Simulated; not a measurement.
## Li_Zn-H (0) in a 64-atom cell of ZnS (F-43m)

How does the lattice of ZnS (F-43m) respond to Li_Zn-H at charge 0, and which states lie at the filling edge? The model is a cell of 64 host atoms with 1 Li put on a site of the host and 1 H added.

Program: an electronic-structure code. Level of theory: plane-wave PAW DFT, PBE; relaxation and single points of a defect supercell. Results are calculated unless marked as measured.

### Step 1. Set-up

The cell holds 65 atoms: 31 Zn, 32 S, 1 Li and 1 H. Cell: a = 10.887 Å, b = 10.887 Å, c = 10.887 Å, α = 90.0°, β = 90.0°, γ = 90.0°. It derives from ZnS (space group F-43m). Nearest the centre at fractional (0.500, 0.500, 0.500): Li57 at 0.00 Å, H65 at 0.97 Å, S53 at 2.36 Å, S31 at 2.36 Å, S46 at 2.36 Å, S8 at 2.36 Å, Zn28 at 3.85 Å, Zn50 at 3.85 Å.

Screening for the image-charge correction: ε∞ = 5.95, ε0 = 9.38, from a response run on this crystal (DFPT, PBE) at that run's own cell.

The cell's shortest repeat is 10.9 Å.

### Step 2. Geometry, PBE

Random displacements of about 0.05 Å break the site symmetry at the start, so that the relaxation can reach a distorted minimum if there is one. Forces are taken at the zone centre alone.

The input, q0.relax_smeared/input.yaml:

```yaml
crystal:
  lattice:
    - [10.88705284, 0.0, 0.0]
    - [0.0, 0.0, -10.88705284]
    - [0.0, 10.88705284, 0.0]
  atoms:
    - { symbol: Zn, position: [0.0, 0.0, 0.0] }
    - { symbol: Zn, position: [0.0, 0.25, 0.25] }
    - { symbol: Zn, position: [0.25, 0.0, 0.25] }
    - { symbol: Zn, position: [0.25, 0.25, 0.0] }
    - { symbol: S, position: [0.125, 0.125, 0.375] }
    - { symbol: S, position: [0.125, 0.375, 0.125] }
    - { symbol: S, position: [0.375, 0.125, 0.125] }
    - { symbol: S, position: [0.375, 0.375, 0.375] }
    - { symbol: Zn, position: [0.0, 0.0, 0.5] }
    - { symbol: Zn, position: [0.0, 0.25, 0.75] }
    - { symbol: Zn, position: [0.25, 0.0, 0.75] }
    - { symbol: Zn, position: [0.25, 0.25, 0.5] }
    - { symbol: S, position: [0.125, 0.125, 0.875] }
    - { symbol: S, position: [0.125, 0.375, 0.625] }
    - { symbol: S, position: [0.375, 0.125, 0.625] }
    - { symbol: S, position: [0.375, 0.375, 0.875] }
    - { symbol: Zn, position: [0.0, 0.5, 0.0] }
    - { symbol: Zn, position: [0.0, 0.75, 0.25] }
    - { symbol: Zn, position: [0.25, 0.5, 0.25] }
    - { symbol: Zn, position: [0.25, 0.75, 0.0] }
    - { symbol: S, position: [0.125, 0.625, 0.375] }
    - { symbol: S, position: [0.125, 0.875, 0.125] }
    - { symbol: S, position: [0.375, 0.625, 0.125] }
    - { symbol: S, position: [0.375, 0.875, 0.375] }
    - { symbol: Zn, position: [0.0, 0.5, 0.5] }
    - { symbol: Zn, position: [0.0, 0.75, 0.75] }
    - { symbol: Zn, position: [0.25, 0.5, 0.75] }
    - { symbol: Zn, position: [0.25, 0.75, 0.5] }
    - { symbol: S, position: [0.125, 0.625, 0.875] }
    - { symbol: S, position: [0.125, 0.875, 0.625] }
    - { symbol: S, position: [0.375, 0.625, 0.625] }
    - { symbol: S, position: [0.375, 0.875, 0.875] }
    - { symbol: Zn, position: [0.5, 0.0, 0.0] }
    - { symbol: Zn, position: [0.5, 0.25, 0.25] }
    - { symbol: Zn, position: [0.75, 0.0, 0.25] }
    - { symbol: Zn, position: [0.75, 0.25, 0.0] }
    - { symbol: S, position: [0.625, 0.125, 0.375] }
    - { symbol: S, position: [0.625, 0.375, 0.125] }
    - { symbol: S, position: [0.875, 0.125, 0.125] }
    - { symbol: S, position: [0.875, 0.375, 0.375] }
    - { symbol: Zn, position: [0.5, 0.0, 0.5] }
    - { symbol: Zn, position: [0.5, 0.25, 0.75] }
    - { symbol: Zn, position: [0.75, 0.0, 0.75] }
    - { symbol: Zn, position: [0.75, 0.25, 0.5] }
    - { symbol: S, position: [0.625, 0.125, 0.875] }
    - { symbol: S, position: [0.625, 0.375, 0.625] }
    - { symbol: S, position: [0.875, 0.125, 0.625] }
    - { symbol: S, position: [0.875, 0.375, 0.875] }
    - { symbol: Zn, position: [0.5, 0.5, 0.0] }
    - { symbol: Zn, position: [0.5, 0.75, 0.25] }
    - { symbol: Zn, position: [0.75, 0.5, 0.25] }
    - { symbol: Zn, position: [0.75, 0.75, 0.0] }
    - { symbol: S, position: [0.625, 0.625, 0.375] }
    - { symbol: S, position: [0.625, 0.875, 0.125] }
    - { symbol: S, position: [0.875, 0.625, 0.125] }
    - { symbol: S, position: [0.875, 0.875, 0.375] }
    - { symbol: Li, position: [0.5, 0.5, 0.5] }
    - { symbol: Zn, position: [0.5, 0.75, 0.75] }
    - { symbol: Zn, position: [0.75, 0.5, 0.75] }
    - { symbol: Zn, position: [0.75, 0.75, 0.5] }
    - { symbol: S, position: [0.625, 0.625, 0.875] }
    - { symbol: S, position: [0.625, 0.875, 0.625] }
    - { symbol: S, position: [0.875, 0.625, 0.625] }
    - { symbol: S, position: [0.875, 0.875, 0.875] }
    - { symbol: H, position: [0.448297, 0.448297, 0.448297] }
  host:
    repeats: [2, 2, 2]
    atoms:
      - { symbol: Zn, position: [0.0, 0.0, 0.0] }
      - { symbol: Zn, position: [0.0, 0.5, 0.5] }
      # ... 6 more atoms of the perfect host
basis:
  ecutwfc: 420
  xc_grid: 2
hamiltonian:
  xc: pbe
kpoints:
  mp_grid: { grid: [1, 1, 1] }
scf:
  occupations: { method: fermi_dirac, width: 0.01 }
  max_iter: 100
output:
  forces: true
  charged_corrections:
    epsilon: 5.95
    static_epsilon: 9.38
    defect_position: [0.5, 0.5, 0.5]
relax:
  f_tol: 0.01
  max_steps: 80
  random_displacement: { amplitude: 0.05, seed: 6418 }
checkpoint:
  write: "../q0.relax_smeared.run"
  compress: false
  write_wavefunctions: true
  write_every: 100000
```

Started as:

```console
$ dft run input.yaml --threads 4 --pin off --max-ram 7536MiB --backend cpu --events-out ev --progress --plain --runs-dir out
```

Numbers of over 12 decimals in the logs are rounded to 6 here.

Log:

```text
[... repeated set-up lines and file paths are left out, and long positions are rounded to six places ...]
Engine: dft, aarch64-unknown-linux-gnu
Pseudopotentials: kind: paw
Pseudopotential: Zn, paw, valence charge 12, recommended cutoff 420 eV (normal), Zn.paw
Pseudopotential: S, paw, valence charge 6, recommended cutoff 420 eV (normal), S.paw
Pseudopotential: Li, paw, valence charge 3, recommended cutoff 420 eV (normal), Li.paw
Pseudopotential: H, paw, valence charge 1, recommended cutoff 420 eV (normal), H.paw
Functional definition: PBE
  parameter kappa = 0.804
  parameter beta = 0.066725
  exchange = pbe_x(kappa = kappa, mu = beta*pi^2/3)
  correlation = pbe_c(beta = beta)
Crystal: 65 atoms, lattice volume = 1290.420 Å³
Basis set: ecut = 420 eV, 25269 PW (Γ), exchange–correlation on 150×150×150 points (8 copies of the dense FFT grid, shifted against one another)
Bands: 349, of which v1, the nominal top of the filled ones, is band 284 counted from 1 (283 counted from 0)
Symmetry: 1 space group operations
k-points: 1
Non-local potential: Zn, projectors of the file, l = 0: 2, l = 1: 2, l = 2: 3, l = 3: 1
Non-local potential: S, projectors of the file, l = 0: 2, l = 1: 2, l = 2: 2
Non-local potential: Li, projectors of the file, l = 0: 3, l = 1: 2, l = 2: 1
Non-local potential: H, projectors of the file, l = 0: 2, l = 1: 1
PAW form: soft (Blöchl's): semilocal exchange-correlation on the pseudo side does not see the compensation charge
PAW one-centre angular grid: Zn, 590 points (default); XC on 64 Gauss nodes
PAW one-centre angular grid: S, 110 points (default); XC on 64 Gauss nodes
PAW one-centre angular grid: Li, 110 points (default); XC on 64 Gauss nodes
PAW one-centre angular grid: H, 110 points (default); XC on 64 Gauss nodes
Initial density: superposition of atomic densities (neutral atoms: chi_scale 0, normalization atom), corrected by the library's trained network
Initial wavefunctions: pseudopotential atomic-orbital guess
Functional: x = pbe(κ = 0.804, μ = 0.219515), c = pbe(β = 0.066725)
SCF iter   1: F=—  HF=-132022.561183 eV  |F-HF|=—  |Δ(HF+E_count)|=         —  Δρ=4.00e-3  dr2=5.96e-1  ethr=1.77e-3  ⟨swp⟩=6.0  Hψ=1464  notcnv=0  defer=28
preconditioner: auto → Resta (q_TF=auto, 2.380 Å⁻¹)  ε∞=6.3  [insulator: Δε(μ)=1.958 eV  Ē_g=10.635 eV  σ=0.010 eV  W_gap=1.00  n_scr=304 (ndim 8)  ℏωp=24.6 eV  f_vac=0.030  D(μ)=0.00/eV (n_scr^D=0)  ε∞_Penn≈6.3]
SCF iter   2: F=—  HF=-132022.441059 eV  |F-HF|=—  |Δ(HF+E_count)|=   1.20e-1  Δρ=2.11e-3  dr2=1.83e-1  ethr=1.05e-4  ⟨swp⟩=3.0  Hψ=695  notcnv=0  defer=57
SCF iter   3: F=—  HF=-132022.386721 eV  |F-HF|=—  |Δ(HF+E_count)|=   5.43e-2  Δρ=6.45e-4  dr2=1.06e-2  ethr=3.22e-5  ⟨swp⟩=5.0  Hψ=599  notcnv=0  defer=57
SCF iter   4: F=—  HF=-132022.386992 eV  |F-HF|=—  |Δ(HF+E_count)|=   2.72e-4  Δρ=7.90e-4  dr2=5.11e-3  ethr=1.86e-6  ⟨swp⟩=5.0  Hψ=705  notcnv=0  defer=56
SCF iter   5: F=—  HF=-132022.384031 eV  |F-HF|=—  |Δ(HF+E_count)|=   2.96e-3  Δρ=1.58e-4  dr2=3.86e-4  ethr=9.00e-7  ⟨swp⟩=2.0  Hψ=553  notcnv=0  defer=56
SCF iter   6: F=—  HF=-132022.383281 eV  |F-HF|=—  |Δ(HF+E_count)|=   7.50e-4  Δρ=4.01e-5  dr2=3.09e-5  ethr=6.79e-8  ⟨swp⟩=2.0  Hψ=578  notcnv=0  defer=56
SCF iter   7: F=—  HF=-132022.383305 eV  |F-HF|=—  |Δ(HF+E_count)|=   2.42e-5  Δρ=1.78e-5  dr2=4.20e-6  ethr=5.44e-9  ⟨swp⟩=2.0  Hψ=633  notcnv=0  defer=56
SCF iter   8: F=—  HF=-132022.383308 eV  |F-HF|=—  |Δ(HF+E_count)|=   3.10e-6  Δρ=1.86e-5  dr2=2.81e-6  ethr=4.40e-10  ⟨swp⟩=5.0  Hψ=1181  notcnv=0
SCF iter   9: F=-132022.383307 eV  HF=-132022.383307 eV  |F-HF|=1.45e-7  |Δ(HF+E_count)|=   1.31e-6  Δρ=3.10e-6  dr2=2.04e-7  ethr=4.40e-10  ⟨swp⟩=4.0  Hψ=1164  notcnv=0
SCF 1 converged in 9 iterations: F = -132022.383307 eV  dr2 = 2.04e-7
  greatest PAW one-centre occupation: 0.999 electrons in one spin orbital (limit 2), on the Li atom at site 56 (counted from 0), in its partial waves of l = 0
relax step   1: F+E_penalty+E_count = -132022.38330724 eV  Δ(F+E_penalty+E_count) = +0.000e0 eV  max|allowed force component| = 9.402e0 eV/Å  Δτ_max = 0.0000 Å  (9 SCF iters, dr2 threshold 2.50e-6 eV, accepted)
[... the SCF cycles and remarks between the steps are left out from here to the last step ...]
relax step   2: F+E_penalty+E_count = -132025.09897530 eV  Δ(F+E_penalty+E_count) = -2.716e0 eV  max|allowed force component| = 5.033e0 eV/Å  Δτ_max = 0.1420 Å  (6 SCF iters, dr2 threshold 1.00e-4 eV, accepted)
relax step   3: F+E_penalty+E_count = -132026.78079047 eV  Δ(F+E_penalty+E_count) = -1.682e0 eV  max|allowed force component| = 1.832e0 eV/Å  Δτ_max = 0.1809 Å  (6 SCF iters, dr2 threshold 1.00e-4 eV, accepted)
relax step   4: F+E_penalty+E_count = -132027.23094739 eV  Δ(F+E_penalty+E_count) = -4.502e-1 eV  max|allowed force component| = 9.397e-1 eV/Å  Δτ_max = 0.2000 Å  (6 SCF iters, dr2 threshold 1.00e-4 eV, accepted)
relax step   5: F+E_penalty+E_count = -132027.43755621 eV  Δ(F+E_penalty+E_count) = -2.066e-1 eV  max|allowed force component| = 4.546e-1 eV/Å  Δτ_max = 0.1948 Å  (6 SCF iters, dr2 threshold 1.00e-4 eV, accepted)
relax step   6: F+E_penalty+E_count = -132027.50287560 eV  Δ(F+E_penalty+E_count) = -6.532e-2 eV  max|allowed force component| = 1.876e-1 eV/Å  Δτ_max = 0.2000 Å  (6 SCF iters, dr2 threshold 4.84e-5 eV, accepted)
relax step   7: F+E_penalty+E_count = -132027.53703006 eV  Δ(F+E_penalty+E_count) = -3.415e-2 eV  max|allowed force component| = 1.023e-1 eV/Å  Δτ_max = 0.1532 Å  (6 SCF iters, dr2 threshold 6.00e-6 eV, accepted)
relax step   8: F+E_penalty+E_count = -132027.51633681 eV  Δ(F+E_penalty+E_count) = +2.069e-2 eV  max|allowed force component| = 1.483e-1 eV/Å  Δτ_max = 0.2000 Å  (8 SCF iters, dr2 threshold 1.78e-6 eV, rejected (line search))
relax step   9: F+E_penalty+E_count = -132027.55298474 eV  Δ(F+E_penalty+E_count) = -1.595e-2 eV  max|allowed force component| = 9.426e-2 eV/Å  Δτ_max = 0.0997 Å  (9 SCF iters, accepted)
relax step  10: F+E_penalty+E_count = -132027.56147427 eV  Δ(F+E_penalty+E_count) = -8.490e-3 eV  max|allowed force component| = 5.379e-2 eV/Å  Δτ_max = 0.1000 Å  (6 SCF iters, dr2 threshold 2.64e-6 eV, accepted)
relax step  11: F+E_penalty+E_count = -132027.56440985 eV  Δ(F+E_penalty+E_count) = -2.936e-3 eV  max|allowed force component| = 7.592e-3 eV/Å  Δτ_max = 0.0787 Å  (6 SCF iters, dr2 threshold 9.42e-7 eV, accepted)
relax step  12: F+E_penalty+E_count = -132027.56441004 eV  Δ(F+E_penalty+E_count) = -1.913e-7 eV  max|allowed force component| = 7.680e-3 eV/Å  Δτ_max = 0.0000 Å  (3 SCF iters, accepted)
relax step  13: F+E_penalty+E_count = -132027.56465012 eV  Δ(F+E_penalty+E_count) = -2.401e-4 eV  max|allowed force component| = 2.008e-2 eV/Å  Δτ_max = 0.0392 Å  (7 SCF iters, accepted)
relax step  14: F+E_penalty+E_count = -132027.56470818 eV  Δ(F+E_penalty+E_count) = -5.806e-5 eV  max|allowed force component| = 3.887e-3 eV/Å  Δτ_max = 0.0095 Å  (5 SCF iters, dr2 threshold 4.03e-7 eV, accepted)
iter 1 solved again at ethr=1.73e-11 eV; its pass at ethr=3.10e-3 eV (dr2=9.81e-8 eV) is discarded
SCF iter   1: F=—  HF=-132027.564108 eV  |F-HF|=—  |Δ(HF+E_count)|=         —  Δρ=2.30e-6  dr2=9.82e-8  ethr=1.73e-11  ⟨swp⟩=1.0  Hψ=971  notcnv=0  defer=34
SCF iter   2: F=—  HF=-132027.564708 eV  |F-HF|=—  |Δ(HF+E_count)|=   6.00e-4  Δρ=1.38e-6  dr2=4.76e-8  ethr=1.73e-11  ⟨swp⟩=4.0  Hψ=1204  notcnv=0
SCF iter   3: F=-132027.564708 eV  HF=-132027.564708 eV  |F-HF|=9.26e-9  |Δ(HF+E_count)|=   1.53e-8  Δρ=8.64e-7  dr2=2.14e-8  ethr=8.38e-12  ⟨swp⟩=2.0  Hψ=928  notcnv=0
SCF 15 converged in 3 iterations: F = -132027.564708 eV  dr2 = 2.14e-8
relax step  15: F+E_penalty+E_count = -132027.56470820 eV  Δ(F+E_penalty+E_count) = -2.253e-8 eV  max|allowed force component| = 3.884e-3 eV/Å  Δτ_max = 0.0000 Å  (3 SCF iters, accepted)
NSCF: frozen V_eff on 1 k-points
the band table was solved once a step of the walk had ended and its energy, with any forces and stress, was formed, with the checks that follow a solve (1277 applications of the Hamiltonian). They found nothing against the state; [...]
SCF converged after 3 iterations
Free energy (F): -132027.564708 eV
Harris-Foulkes:  -132027.564708 eV  (|F-HF|=9.26e-9)
Internal energy: -132027.564708 eV  (E = F + TS)
E sigma→0 (E₀):  -132027.564708 eV
Fermi energy:    6.469012 eV
--- Per-component energies (eV) ---
  E_band       = -82.605167
  E_kinetic    = 7527.558570
  E_local      = -64809.275520  (includes V_loc(G=0)·N_el)
  E_nonlocal   = 19928.065930
  E_hartree    = 27105.280838
  E_xc         = -7378.132341
  E_vxc        = -4432.067506  (∫ρ·V_xc dr)
  E_paw        = -75915.755526  (= ΣΔE_a)
  E_vpaw       = -12507.435093  (= ΣTr[D̂ρ^β])
  E_aug_tail   = -0.012052  (compensation charges beyond the density's cutoff)
  E_ewald      = -38485.294607
  E_smearing   = -0.000000  (= −TS)
  E_closure    = 0.000000  (closes the sum)
  Σ components = -132027.564708   (vs F -132027.564708, Δ=0.00e0)
--- Forces (eV/Å), atoms counted from 1 ---
  atom   1  Zn    -0.00025100     0.00056173    -0.00025905
  atom   2  Zn     0.00129995    -0.00039397     0.00016816
  [... 5 atoms left out ...]
  atom   8  S     -0.00388359    -0.00364243     0.00069313
  [... 3 atoms left out ...]
  atom  12  Zn     0.00056886     0.00029900    -0.00041298
  [... 6 atoms left out ...]
  atom  19  Zn    -0.00005781    -0.00052089     0.00227103
  [... 11 atoms left out ...]
  atom  31  S      0.00187060     0.00027823    -0.00049540
  [... 2 atoms left out ...]
  atom  34  Zn    -0.00057744    -0.00064831     0.00032936
  [... 9 atoms left out ...]
  atom  44  Zn     0.00008769    -0.00053465     0.00010564
  [... 1 atom left out ...]
  atom  46  S      0.00039066     0.00083343    -0.00076327
  [... 6 atoms left out ...]
  atom  53  S     -0.00056915     0.00026058    -0.00016621
  [... 3 atoms left out ...]
  atom  57  Li    -0.00016079     0.00141479     0.00029453
  [... 7 atoms left out ...]
  atom  65  H     -0.00179569    -0.00122046     0.00262106
  max |Σ_I F_I| component: 4.50e-5 eV/Å
--- Band table (eV) ---
  k-point 0: bands = ["-38.9863", "-8.0590", "-7.4969", "-7.0344", [... 341 left out ...] "12.1422", "12.2764", "12.2766", "12.3307"]
--- Relaxed structure (15 steps of the walk, 14 accepted, 0 SCFs on fresh bases) ---
  F+E_penalty+E_count = -132027.56470820 eV   max|allowed force component| = 3.884e-3 eV/Å
  atoms:
    - { symbol: Zn, position: [-0.000330, -0.000464, -0.000492] }
    - { symbol: Zn, position: [-0.001335, 0.250109, 0.250078] }
    [... 5 atoms left out ...]
    - { symbol: S, position: [0.359483, 0.359295, 0.359308] }
    [... 3 atoms left out ...]
    - { symbol: Zn, position: [0.242304, 0.242141, 0.507795] }
    [... 6 atoms left out ...]
    - { symbol: Zn, position: [0.242346, 0.507869, 0.242176] }
    [... 11 atoms left out ...]
    - { symbol: S, position: [0.370920, 0.627818, 0.627798] }
    [... 2 atoms left out ...]
    - { symbol: Zn, position: [0.507950, 0.242149, 0.242146] }
    [... 9 atoms left out ...]
    - { symbol: Zn, position: [0.751047, 0.251149, 0.502274] }
    [... 1 atom left out ...]
    - { symbol: S, position: [0.627944, 0.370826, 0.627784] }
    [... 6 atoms left out ...]
    - { symbol: S, position: [0.627983, 0.627845, 0.370774] }
    [... 3 atoms left out ...]
    - { symbol: Li, position: [0.550270, 0.550174, 0.550079] }
    [... 7 atoms left out ...]
    - { symbol: H, position: [0.431108, 0.430882, 0.430851] }
```

The job ended after 2.2 min (4 threads of Arm Neoverse V2, shared host; peak memory 1.6 GiB; 8.5 min of CPU time).

The steps of the relaxation:

```
step  energy less that of the first step (eV)  largest force component (eV/Å)
   1                                   0.0000                          9.4021
   2                                  -2.7157                          5.0325
   3                                  -4.3975                          1.8320
   4                                  -4.8476                          0.9397
   5                                  -5.0542                          0.4546
   6                                  -5.1196                          0.1877
   7                                  -5.1537                          0.1023
   8                                  -5.1330                          0.1483
   9                                  -5.1697                          0.0943
  10                                  -5.1782                          0.0538
  11                                  -5.1811                          0.0076
  12                                  -5.1811                          0.0077
  13                                  -5.1813                          0.0201
  14                                  -5.1814                          0.0039
  15                                  -5.1814                          0.0039
```

Relaxation step 8 was tried and not accepted.

The atoms that moved most (Å, from the sites as typed, ahead of the random displacement, the mean shift of all atoms taken out):

```
atom      dx      dy      dz  length
Li57   0.544   0.544  -0.545   0.943
 H65  -0.190  -0.191   0.191   0.331
  S8  -0.172  -0.172   0.173   0.299
Zn12  -0.087   0.083   0.087   0.149
Zn34   0.083  -0.087   0.087   0.149
Zn19  -0.086  -0.087  -0.084   0.148
 S53   0.029  -0.047  -0.029   0.063
 S31  -0.048   0.029  -0.029   0.063
```

The largest force component ends at 0.0039 eV/Å, within the tolerance of 0.01 eV/Å. The energy fell by 5.18 eV, counted from the randomly displaced start.

Neighbours of the ideal centre at the end:

```
atom  distance (Å)
Li57         0.946
 H65         1.302
 S31         2.418
 S46         2.419
 S53         2.420
  S8         2.652
Zn27         3.846
Zn28         3.847
Zn42         3.847
Zn50         3.848
Zn44         3.848
Zn51         3.849
Zn58         3.868
Zn59         3.869
Zn60         3.869
```

Neighbours of the added atoms: H65: S8 1.35, Li57 2.25, Zn34 3.02 Å.

(Part 1 of 2 ends here.)

[Logs are printed without paths, hosts, clocks, repeated set-up lines and the standing remarks that a program may print on its own settings, such as how far it seeks lower states.]

[Hosts, paths, dates, database ids (printed as entryN), source tags and the programs' standing remarks are cut or masked in the printed files.]

[A defect's name tells the site on which it was built; relaxed atoms can leave that site.]

[For some hosts the program warned that the k-mesh of the response run may be too coarse for force constants and the static dielectric constant; such warnings are not shown here.]
